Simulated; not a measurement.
# Collinear magnetic orders of Mn3ZnC, part 2 of 2

Aim: find out whether Mn3ZnC carries moments, and which collinear order costs least.

Plane-wave spin-polarised DFT; first run at PBEsol; each input names its own settings.

So far, largest site moment (μB): step 2 (order 1, typed as ferro +++) 2.02; step 3 (run 2 (ferri ++−)) 2.07; step 4 (run 3 (antiferro q=(0,0,1/2) +−+−+−)) 1.83; step 5 (start 4: antiferro q=(1/2,1/2,1/2) +−+−+−) 1.66.

### 6. Start 5: antiferro q=(0,0,1/2) +−+−−+

Level of this step: PBEsol; plane-wave spin-polarised DFT, collinear, default PAW files, self-consistent single point.

The cell is doubled to 10 atoms to hold this order.

Input file input.yaml:

```yaml
crystal:
  lattice:
    - [3.875537, 0.0, 0.0]
    - [0.0, 3.875537, 0.0]
    - [0.0, 0.0, 7.751074]
  atoms:
    - { symbol: Mn, position: [0.0, 0.5, 0.25], spin: 3.5 }
    - { symbol: Mn, position: [0.0, 0.5, 0.75], spin: -3.5 }
    - { symbol: Mn, position: [0.5, 0.5, 0.0], spin: 3.5 }
    - { symbol: Mn, position: [0.5, 0.5, 0.5], spin: -3.5 }
    - { symbol: Mn, position: [0.5, 0.0, 0.25], spin: -3.5 }
    - { symbol: Mn, position: [0.5, 0.0, 0.75], spin: 3.5 }
    - { symbol: Zn, position: [0.0, 0.0, 0.0] }
    - { symbol: Zn, position: [0.0, 0.0, 0.5] }
    - { symbol: C, position: [0.5, 0.5, 0.25] }
    - { symbol: C, position: [0.5, 0.5, 0.75] }
magnetization:
  spin_polarized: true
kpoints:
  mp_grid: { grid: [10, 10, 5] }
hamiltonian:
  xc: pbesol
scf:
  occupations: { method: fermi_dirac, width: 0.1 }
  lower_state_search: "off"
checkpoint:
  write: ground.run
  compress: false
  write_wavefunctions: false
  write_every: 100000
```

Command:

```sh
$ dft run input.yaml --threads 4 --pin off --max-ram 8192MiB --backend cpu --events-out ev --progress --plain --runs-dir out
```

Numbers of over 12 decimals in the logs are rounded to 6 here.

The program printed:

```text
[...]
Crystal: 10 atoms, lattice volume = 116.419 Å³
Basis set: ecut = 420 eV, 2281 PW (Γ)
Bands: 86, of which v1, the nominal top of the filled ones, is band 61 counted from 1 (60 counted from 0)
Symmetry: 8 space group operations
[...]
k-points: 63 of 500 (time reversal used)
[...]
Starting moments: Σ|m| = 21 μB on 6 of 10 sites
[...]
Free energy (F): -30267.752985 eV
[...]
Internal energy: -30267.469494 eV  (E = F + TS)
E sigma→0 (E₀):  -30267.611239 eV
Entropy (-TS):   -0.283491 eV (-28.349 meV/atom)
Fermi energy:    14.994674 eV
[...]
[key lines of the parts left out:]
SCF converged after 17 iterations
Magnetization: 0.0000 μB (61.0000 up, 61.0000 down)
```

Wall time 31 s (4 threads of Arm Neoverse V1, shared host); peak memory 1 GiB.

The run ends antiferromagnetic, with moments up to 2.03 μB, 23.1 meV an atom above the first run in free energy.

### 7. Start 6: antiferro q=(0,1/2,1/2) +−+−+−

This order needs a doubled cell of 10 atoms.

This run holds the same structure in another cell (b 3.876 → 7.751 Å, c 7.751 → 5.481 Å, α 90.0 → 45.0°).

input.yaml, the sections that differ from step 6:

```yaml
crystal:
  lattice:
    - [3.875537, 0.0, 0.0]
    - [0.0, 7.751074, 0.0]
    - [0.0, 3.875537, 3.875537]
  atoms:
    - { symbol: Mn, position: [0.0, 0.0, 0.5], spin: 3.5 }
    - { symbol: Mn, position: [0.0, 0.5, 0.5], spin: -3.5 }
    - { symbol: Mn, position: [0.5, 0.25, 0.0], spin: 3.5 }
    - { symbol: Mn, position: [0.5, 0.75, 0.0], spin: -3.5 }
    - { symbol: Mn, position: [0.5, 0.75, 0.5], spin: 3.5 }
    - { symbol: Mn, position: [0.5, 0.25, 0.5], spin: -3.5 }
    - { symbol: Zn, position: [0.0, 0.0, 0.0] }
    - { symbol: Zn, position: [0.0, 0.5, 0.0] }
    - { symbol: C, position: [0.5, 0.0, 0.5] }
    - { symbol: C, position: [0.5, 0.5, 0.5] }
kpoints:
  mp_grid: { grid: [10, 5, 10] }
# magnetization, hamiltonian, scf, checkpoint: as in step 6
```

The program printed:

```text
[...]
Crystal: 10 atoms, lattice volume = 116.419 Å³
Basis set: ecut = 420 eV, 2273 PW (Γ)
Bands: 86, of which v1, the nominal top of the filled ones, is band 61 counted from 1 (60 counted from 0)
Symmetry: 4 space group operations
[...]
k-points: 108 of 500 (time reversal used)
[...]
Starting moments: Σ|m| = 21 μB on 6 of 10 sites
[...]
Free energy (F): -30267.760444 eV
[...]
Internal energy: -30267.460895 eV  (E = F + TS)
E sigma→0 (E₀):  -30267.610670 eV
Entropy (-TS):   -0.299548 eV (-29.955 meV/atom)
Fermi energy:    14.969779 eV
[...]
[key lines of the parts left out:]
SCF converged after 16 iterations
Magnetization: 0.0000 μB (61.0000 up, 61.0000 down)
```

It took 58 s on 4 threads; peak memory 1.4 GiB.

The run ends antiferromagnetic, with moments up to 2.16 μB, 22.3 meV an atom above the first run in free energy.

### 8. Ranking

Lowest of the starts tried; no proof of the ground state. Ranking, by row:

```tsv
typed order	final state	order kept	energy over the lowest (meV an atom)	energy (meV a magnetic atom)	largest moment (μB)	net moment (μB a cell)	atoms
ferro +++	ferromagnetic	yes	0	0	2.021	6.746	5
antiferro q=(0,1/2,1/2) +-+-+-	antiferromagnetic	yes	22.31	37.18	2.164	0	10
antiferro q=(0,0,1/2) +-+--+	antiferromagnetic	yes	23.06	38.43	2.03	0	10
antiferro q=(0,0,1/2) +-+-+-	antiferromagnetic	yes	24.92	41.53	1.831	0	10
antiferro q=(1/2,1/2,1/2) +-+-+-	antiferromagnetic	yes	27.03	45.04	1.662	0	10
ferri ++-	ferrimagnetic	yes	36.77	61.28	2.071	0.996	5
```

### 9. Against a Heisenberg model

Couplings from a run on the lowest state (constrained moments), the nearest shells, then any above a tenth of the largest J:

```tsv
pair	distance (Å)	mean J (meV)	range within the shell (meV)
Mn–Mn	2.74	-5.63	0
Mn–Mn	3.88	-8.82	6.2
Mn–Mn	4.75	4.14	0
Mn–Mn	5.48	2.03	5.4
Mn–Mn	6.13	0.980	0
Mn–Mn	6.71	-0.0369	0
Mn–Mn	7.25	-0.196	0
Mn–Mn	7.75	0.278	1.3
```

With E = −Σ J e·e over ordered pairs, summed pair by pair out to 8.22 Å, the orders cost (meV a magnetic atom):

```tsv
typed order	self-consistent	from the couplings
ferro +++	0.0	0.0
antiferro q=(0,1/2,1/2) +-+-+-	37.2	-9.5
antiferro q=(0,0,1/2) +-+--+	38.4	-5.3
antiferro q=(0,0,1/2) +-+-+-	41.5	55.5
antiferro q=(1/2,1/2,1/2) +-+-+-	45.0	-77.8
ferri ++-	61.3	38.1
```

### 10. What came out

| Property | Result |
| --- | --- |
| lowest state found | ferromagnetic (typed ferro +++) |
| largest site moment in that state | 2.02 μB |
| net moment a cell in that state | 6.75 μB |
| next state | antiferromagnetic, 37.2 meV a magnetic atom higher |

What this shows: Of the runs that finished, the ferromagnetic state from the start «ferro +++» lies lowest, with moments up to 2.02 μB, 37 meV a magnetic atom below the next, an antiferromagnetic state. A coupling run on the lowest state with moments reads a negative rotation (-248 meV a cell at q = (-0.50, -0.50, -0.50) of its cell, a point of a coarse mesh), so another order, collinear or not, may lie lower; for orders in the ranking the self-consistent energies outweigh this reading. The couplings rank the orders otherwise than the self-consistent runs; why was not tested.

Caveats: Only free energies at a smearing of 0.1 eV are compared; with states at the Fermi level the differences shift at zero width. Only 6 distinct collinear end states were compared; further patterns, canted and longer-period orders are not in the ranking. The cell is a computed entry of a database, at its computed volume; whether it is the phase that this substance takes at low temperature was not checked, so the results belong to this structure alone. The program's own search for lower states was off in the run that this rests on.

[Logs and program files are shortened in this print: banners, set-up blocks, solver, clock and traceback lines can be left out without a mark of their own.]

[Logs are printed without paths, hosts, clocks, repeated set-up lines and the standing remarks that a program may print on its own settings, such as how far it seeks lower states.]

[Hosts, paths, dates, database ids (printed as entryN), source tags and the programs' standing remarks are cut or masked in the printed files.]

[Where a cell is said to come from a database of computed structures, the database is the Materials Project.]
